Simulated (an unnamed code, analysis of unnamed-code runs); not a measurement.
# KS(100): segregation of V_S

How does the energy of V_S change with depth under the (100) face of KS? Model: a cell of 48 host atoms with 1 S taken out, a symmetric slab with vacuum.

Method: plane-wave PAW DFT, PBEsol; a slab with vacuum, neutral defects, in the unnamed code.

Report form: the programs' logs are mostly left out.

### 1. Set-up

The cell holds 47 atoms: 24 K and 23 S. Its edges and angles: a = 11.692 Å, b = 8.513 Å, c = 26.000 Å, α = 90.0°, β = 90.0°, γ = 90.0°. It derives from KS (space group P-62m), repeated 2×1×1. Vacuum lies along c. Nearest the centre at fractional (0.410, 0.745, 0.725): S44 at 2.12 Å, K35 at 2.96 Å, K8 at 3.00 Å, K33 at 3.05 Å, K7 at 3.19 Å, S21 at 3.73 Å, K31 at 4.61 Å, K30 at 4.75 Å.

As a file:

```xyz
47
Lattice="0.0000 11.6923 0.0000 -8.5125 0.0000 0.0000 0.0000 0.0000 26.0000" Properties=species:S:1:pos:R:3
K    -3.3117    2.9268    9.4305
K    -7.8886    2.9258   11.9088
K    -8.2677    2.9313    6.9391
K    -0.4696    0.0047    9.5173
K    -4.8562    0.0083    7.1604
K    -5.0247    0.0032   11.5184
K    -7.5672    2.9292   16.5859
K    -4.0125    2.9251   19.0696
K    -3.6325    2.9268   14.1035
K    -4.7239    0.0004   16.4957
K    -0.7675    0.0033   14.4957
K    -0.5982    0.0001   18.8531
S    -2.0944    4.7893    7.1714
S    -2.0893    1.0651    7.1604
S    -2.1214    1.0714   11.9193
S    -2.1204    4.7823   11.9192
S    -6.3720    1.8639    9.2286
S    -6.3680    3.9888    9.2299
S    -6.3775    4.7808   14.0944
S    -6.3768    1.0715   14.0955
S    -6.3489    1.0621   18.8426
S    -2.1107    1.8632   16.7854
S    -2.1145    3.9884   16.7785
K    -3.3158    8.7724    9.4308
K    -7.8907    8.7744   11.9072
K    -8.2701    8.7772    6.9365
K    -0.4670    5.8515    9.5185
K    -4.8550    5.8538    7.1592
K    -5.0235    5.8506   11.5171
K    -7.5721    8.7749   16.5783
K    -4.0104    8.7698   19.0826
K    -3.6356    8.7733   14.1062
K    -4.7269    5.8514   16.4946
K    -0.7687    5.8508   14.4946
K    -0.5993    5.8460   18.8523
S    -2.0978   10.6336    7.1746
S    -2.0915    6.9132    7.1660
S    -2.1214    6.9204   11.9209
S    -2.1218   10.6261   11.9196
S    -6.3726    7.7117    9.2286
S    -6.3727    9.8365    9.2306
S    -6.3771   10.6255   14.0946
S    -6.3767    6.9184   14.0914
S    -6.3558    6.9196   18.8349
S    -6.3467   10.6304   18.8490
S    -2.1156    7.7080   16.7888
S    -2.1158    9.8327   16.7827
```

The cell's shortest repeat is 8.5 Å.

### 2. The clean slab

The slab is cut stoichiometric, symmetric and without a dipole, at the in-plane lattice of the database's bulk structure, and all its atoms relax. Miller indices refer to pymatgen's conventional standard cell, whose axes can be ordered otherwise than in the space-group symbol.

slab/input.yaml

```yaml
crystal:
  lattice:
    - [0.0, 5.84614, 0.0]
    - [-8.512544, 0.0, 0.0]
    - [0.0, 0.0, 26.0]
  atoms:
    - { symbol: K, position: [0.5, 0.3921359, 0.3582292] }
    - { symbol: K, position: [0.5, 0.928932, 0.4596986] }
    - { symbol: K, position: [0.5, 0.928932, 0.2567599] }
    - { symbol: K, position: [0.0, 0.0571433, 0.3582292] }
    - { symbol: K, position: [0.0, 0.5964284, 0.2711414] }
    - { symbol: K, position: [0.0, 0.5964284, 0.4453171] }
    - { symbol: K, position: [0.5, 0.8921359, 0.6417708] }
    - { symbol: K, position: [0.5, 0.428932, 0.7432401] }
    - { symbol: K, position: [0.5, 0.428932, 0.5403014] }
    - { symbol: K, position: [0.0, 0.5571433, 0.6417708] }
    - { symbol: K, position: [0.0, 0.0964284, 0.5546829] }
    - { symbol: K, position: [0.0, 0.0964284, 0.7288586] }
    - { symbol: S, position: [0.8177608, 0.25, 0.2637154] }
    - { symbol: S, position: [0.1822392, 0.25, 0.2637154] }
    - { symbol: S, position: [0.1822392, 0.25, 0.4527431] }
    - { symbol: S, position: [0.8177608, 0.25, 0.4527431] }
    - { symbol: S, position: [0.3190239, 0.75, 0.3582292] }
    - { symbol: S, position: [0.6809761, 0.75, 0.3582292] }
    - { symbol: S, position: [0.8177608, 0.75, 0.5472569] }
    - { symbol: S, position: [0.1822392, 0.75, 0.5472569] }
    - { symbol: S, position: [0.1822392, 0.75, 0.7362846] }
    - { symbol: S, position: [0.8177608, 0.75, 0.7362846] }
    - { symbol: S, position: [0.3190239, 0.25, 0.6417708] }
    - { symbol: S, position: [0.6809761, 0.25, 0.6417708] }
basis:
  ecutwfc: 420
  xc_grid: 2
hamiltonian:
  xc: pbesol
  pseudopotentials: { kind: paw, paw: { folder: soft_1 }, xc_functional: pbe }
kpoints:
  mp_grid: { grid: [4, 2, 1] }
scf:
  occupations: { method: fermi_dirac, width: 0.01 }
  max_iter: 100
relax:
  f_tol: 0.01
  max_steps: 100
  random_displacement: { amplitude: 0.03, seed: 6327 }
output:
  forces: true
  eigenvalues: true
```

Run with:

```
> dft run input.yaml --threads 32 --pin off --max-ram 84787MiB --backend cuda --events-out ev --progress --plain --runs-dir out --max-vram 78GiB
```

Wall time 4.4 s (1 × NVIDIA GB200 with 32 threads of Arm Neoverse V2, shared host); peak memory 1.2 GiB.

Step by step:

```csv
step,energy less that of the first step (eV),largest force component (eV/Å)
1,0.0000,0.6833
2,-0.4375,0.3803
3,-0.5929,0.0968
4,-0.6127,0.0303
5,-0.6143,0.0059
```

The atoms that moved most (Å, from the sites as typed, ahead of the random displacement, the mean shift of all atoms taken out):

| atom | dx | dy | dz | length |
| --- | --- | --- | --- | --- |
| K3 | -0.368 | 0.000 | 0.250 | 0.445 |
| K8 | -0.367 | -0.001 | -0.250 | 0.444 |
| S21 | 0.028 | -0.002 | -0.305 | 0.306 |
| S14 | 0.028 | -0.003 | 0.304 | 0.305 |
| S13 | 0.029 | 0.004 | 0.301 | 0.303 |
| S22 | 0.031 | 0.005 | -0.299 | 0.301 |
| K12 | 0.215 | -0.002 | -0.101 | 0.237 |
| K5 | 0.214 | -0.001 | 0.101 | 0.237 |

Final coordinates:

```xyz
24
Lattice="0.0000 5.8461 0.0000 -8.5125 0.0000 0.0000 0.0000 0.0000 26.0000" Properties=species:S:1:pos:R:3
K    -3.3159    2.9273    9.4270
K    -7.8902    2.9268   11.9056
K    -8.2684    2.9268    6.9327
K    -0.4690    0.0046    9.5151
K    -4.8558    0.0034    7.1573
K    -5.0242    0.0041   11.5181
K    -7.5715    2.9278   16.5865
K    -4.0115    2.9264   19.0808
K    -3.6336    2.9271   14.1078
K    -4.7248    0.0035   16.4982
K    -0.7677    0.0042   14.4952
K    -0.5988    0.0022   18.8559
S    -2.0915    4.7889    7.1645
S    -2.0932    1.0666    7.1670
S    -2.1212    1.0729   11.9198
S    -2.1213    4.7814   11.9192
S    -6.3705    1.8646    9.2276
S    -6.3707    3.9891    9.2274
S    -6.3774    4.7814   14.0940
S    -6.3773    1.0729   14.0939
S    -6.3497    1.0671   18.8449
S    -6.3463    4.7894   18.8506
S    -2.1137    1.8640   16.7864
S    -2.1140    3.9886   16.7853
```

With the common shift taken out, atoms move by up to 0.45 Å from the bulk-cut sites, and by up to 0.31 Å along the normal.

On a dense mesh the slab's energy differs by under 1 meV an atom, so the sampling is kept; the layers are compared at one sampling, where most of this error should cancel, which was not tested.

### 3. Does the supercell reconstruct?

The clean supercell is relaxed from displaced atoms, since a reconstruction that only the larger cell allows would otherwise be counted to the defect.

pristine.relax/input.yaml

```yaml
crystal:
  lattice:
    - [0.0, 11.69228, 0.0]
    - [-8.512544, 0.0, 0.0]
    - [0.0, 0.0, 26.0]
  atoms:
    - { symbol: K, position: [0.25036543, 0.38952724, 0.36257509] }
    - { symbol: K, position: [0.25032071, 0.92689208, 0.45790688] }
    - { symbol: K, position: [0.25032328, 0.9713243, 0.26664118] }
    - { symbol: K, position: [0.00039371, 0.05509516, 0.36596475] }
[... 38 atom lines left out ...]
    - { symbol: S, position: [0.90893386, 0.7491732, 0.54207575] }
    - { symbol: S, position: [0.59175942, 0.74916845, 0.54207254] }
    - { symbol: S, position: [0.59126659, 0.74592, 0.72480213] }
    - { symbol: S, position: [0.90962189, 0.74551979, 0.72502303] }
    - { symbol: S, position: [0.659424, 0.24830195, 0.64562936] }
    - { symbol: S, position: [0.84113167, 0.24833402, 0.64558766] }
basis:
  ecutwfc: 420
  xc_grid: 2
hamiltonian:
  xc: pbesol
  pseudopotentials: { kind: paw, paw: { folder: soft_1 }, xc_functional: pbe }
kpoints:
  mp_grid: { grid: [2, 2, 1] }
scf:
  occupations: { method: fermi_dirac, width: 0.01 }
  max_iter: 80
output:
  forces: true
relax:
  f_tol: 0.015
  max_steps: 80
  random_displacement: { amplitude: 0.05, seed: 6336 }
```

It took 4.9 s on 1 × NVIDIA GB200 with 32 threads; peak memory 1.3 GiB; 18 s of CPU time.

Atoms end at most 0.01 Å from the small cell's positions, so the small cell's structure is at least a local minimum.

### 4. The defect, layer by layer

Each layer's defect is relaxed from random displacements. Layer 1 is shown in full.

layer1_M0.relax/input.yaml

```yaml
crystal:
  lattice:
    - [0.0, 11.69228, 0.0]
    - [-8.512544, 0.0, 0.0]
    - [0.0, 0.0, 26.0]
  atoms:
    - { symbol: K, position: [0.25031683, 0.38903665, 0.36271056] }
    - { symbol: K, position: [0.25023352, 0.92669746, 0.45803161] }
    - { symbol: K, position: [0.25070345, 0.97123466, 0.26688819] }
    - { symbol: K, position: [0.00040418, 0.05516273, 0.36605092] }
    - { symbol: K, position: [0.00071279, 0.5704778, 0.27540015] }
    - { symbol: K, position: [0.00027416, 0.59026503, 0.44301396] }
    - { symbol: K, position: [0.25052276, 0.88894528, 0.63791977] }
    - { symbol: K, position: [0.25017114, 0.47135924, 0.73344608] }
[... 35 atom lines left out ...]
    - { symbol: S, position: [0.59181171, 0.74664117, 0.72442055] }
    - { symbol: S, position: [0.9091782, 0.74556868, 0.72496132] }
    - { symbol: S, position: [0.65924119, 0.24853062, 0.64572128] }
    - { symbol: S, position: [0.84095381, 0.24854852, 0.64548794] }
basis:
  ecutwfc: 420
  xc_grid: 2
hamiltonian:
  xc: pbesol
  pseudopotentials: { kind: paw, paw: { folder: soft_1 }, xc_functional: pbe }
kpoints:
  mp_grid: { grid: [2, 2, 1] }
scf:
  occupations: { method: fermi_dirac, width: 0.01 }
  max_iter: 80
output:
  forces: true
relax:
  f_tol: 0.03
  max_steps: 90
  random_displacement: { amplitude: 0.05, seed: 6328 }
```

Elapsed: 11 s, on 1 × NVIDIA GB200 with 32 threads; peak memory 1.4 GiB.

The steps of the relaxation:

```
step  energy less that of the first step (eV)  largest force component (eV/Å)
   1                                   0.0000                          1.3420
   2                                  -0.3715                          0.3005
   3                                  -0.5208                          0.2322
   4                                  -0.6347                          0.2211
   5                                  -0.7403                          0.1617
   6                                  -0.7973                          0.0919
   7                                  -0.8151                          0.0371
   8                                  -0.8185                          0.0338
   9                                  -0.8215                          0.0193
```

The atoms that moved most (Å, from the sites as typed, ahead of the random displacement):

| atom | dx | dy | dz | length |
| --- | --- | --- | --- | --- |
| S44 | 0.154 | -0.973 | -0.410 | 1.067 |
| K8 | -0.459 | 0.539 | -0.130 | 0.720 |
| K31 | -0.389 | -0.375 | -0.178 | 0.569 |
| K33 | 0.262 | 0.032 | -0.414 | 0.491 |
| K30 | 0.059 | -0.155 | 0.100 | 0.194 |
| K7 | 0.011 | 0.165 | 0.015 | 0.166 |
| K10 | -0.007 | 0.045 | 0.135 | 0.142 |
| S45 | -0.078 | 0.071 | 0.083 | 0.134 |

The atoms nearest to the centre after the run:

```
atom  distance (Å)
 S44         1.237
  K8         2.297
 K35         2.914
  K7         3.078
 K33         3.523
 S21         3.661
 K31         4.089
 K30         4.555
```

All relaxations:

```
layer  depth (Å)  moment (μB)    outcome  structures computed  largest displacement from the input (Å)   time
    1       0.22            0  converged                    9                                     1.07   11 s
    2       2.30            0  converged                    8                                     1.00  8.1 s
    3       4.99            0  converged                    5                                     0.26    6 s
```

The relaxation ends 17 meV an atom lower than the displaced start, with a largest force component of 0.019 eV/Å.

### 5. Energies and states

Single points on the relaxed structures give the energies, all at one sampling, and show where the defect's states lie.

layer1_M0.point.pbesol/input.yaml

```yaml
crystal:
  lattice:
    - [0.0, 11.69228, 0.0]
    - [-8.512544, 0.0, 0.0]
    - [0.0, 0.0, 26.0]
  atoms:
    - { symbol: K, position: [0.25032206, 0.38799634, 0.36366905] }
    - { symbol: K, position: [0.2498545, 0.92552056, 0.45817779] }
[... 4 atom lines left out ...]
    - { symbol: K, position: [0.26452655, 0.88785009, 0.63846937] }
    - { symbol: K, position: [0.29617348, 0.52543711, 0.72842295] }
[... 12 atom lines left out ...]
    - { symbol: S, position: [0.09718864, 0.75668746, 0.72690213] }
[... 11 atom lines left out ...]
    - { symbol: K, position: [0.50307417, 0.52471741, 0.61848956] }
[... 1 atom line left out ...]
    - { symbol: K, position: [0.50148349, 0.06337384, 0.72798707] }
[... 8 atom lines left out ...]
    - { symbol: S, position: [0.50853469, 0.72878602, 0.70864568] }
[... 2 atom lines left out ...]
    - { symbol: S, position: [0.83997316, 0.25508477, 0.64767915] }
basis:
  ecutwfc: 420
  xc_grid: 2
hamiltonian:
  xc: pbesol
  pseudopotentials: { kind: paw, paw: { folder: soft_1 }, xc_functional: pbe }
kpoints:
  mp_grid: { grid: [2, 2, 1] }
scf:
  occupations: { method: fermi_dirac, width: 0.01 }
  max_iter: 80
output:
  forces: true
  eigenvalues: true
  eigenstates: { localisation: true }
  populations: true
checkpoint:
  write: "../layer1_M0.point.pbesol.run"
  compress: false
  write_wavefunctions: false
  write_every: 100000
```

The job ended after 3.6 s (1 × NVIDIA GB200 with 32 threads; peak memory 2.2 GiB; 29 s of CPU time).

States next to the filling edge at the first k-point, on the run's own zero (eigenstates.tsv). The participation number counts the atoms that a state is spread over, of 47; bands count from 0.

```
spin  band  energy (eV)  occupation  participation  largest share on  share
both   171        0.315        2.00            1.5               S44   0.80
both   172        0.492        2.00            3.1               S45   0.40
both   173        0.559        2.00            5.7               S14   0.21
both   174        0.610        2.00            5.5               S13   0.22
both   175        0.713        2.00            2.7               S45   0.43
both   176        0.880        2.00            4.9               S13   0.23
both   177        1.853        0.00           13.1               S15   0.10
both   178        1.896        0.00            6.5               S18   0.19
both   179        2.009        0.00            6.5               S47   0.20
both   180        2.182        0.00           10.9               S43   0.11
both   181        2.515        0.00           16.4                K5   0.11
```

Under PBEsol, periodic cell with vacuum at the first k-point of a 2×2×1 Γ-centred mesh, the highest filled state is spread over 5 of 47 atoms, and the lowest empty one, 0.97 eV above it, is spread over 13 of 47 atoms.

Against the clean slab and S (S12 rings, Pnnm; not the stable S8 form):

```
layer  depth (Å)  total moment (μB)  formation energy (eV)  against the deepest layer (eV)
    1       0.22                  0                   0.62                           -0.44
    2       2.30                  0                   0.94                           -0.11
    3       4.99                  0                   1.05                            0.00
```

### 6. Outcome

* highest less deepest of the layers obtained (PBEsol): -0.44 eV
* layer of the lowest energy (PBEsol): 1

In words: Under PBEsol V_S is 0.44 eV lower in layer 1 than in layer 3, 5.0 Å down, so it segregates to the surface. At 600 K the Boltzmann factor between the best layer and the deepest is about 4713 a site, entropy of vibration left out. The two deepest layers differ by 0.11 eV, so it has not levelled off: the slab is too thin, or the sites are unlike. The clean slab's gap at this sampling is 0.93 eV. Limits: neutral states alone; one site a layer, which need not be the same crystallographic site in every layer, at most four layers; one defect on one side of the slab, 8.5 Å from its images and with no dipole correction; the deepest layer of so thin a slab is not yet bulk, and the thickness was not varied; the in-plane lattice is the database's, not relaxed here; no adsorbates, no temperature.

[Logs are printed without paths, hosts, clocks, repeated set-up lines and the standing remarks that a program may print on its own settings, such as how far it seeks lower states.]

[Hosts, paths, dates, database ids (printed as entryN), source tags and the programs' standing remarks are cut or masked in the printed files.]

[Maps of the electrostatic potential energy from the unnamed code leave out the sawtooth potential of an applied field or a dipole correction, so their vacuum need not be flat.]
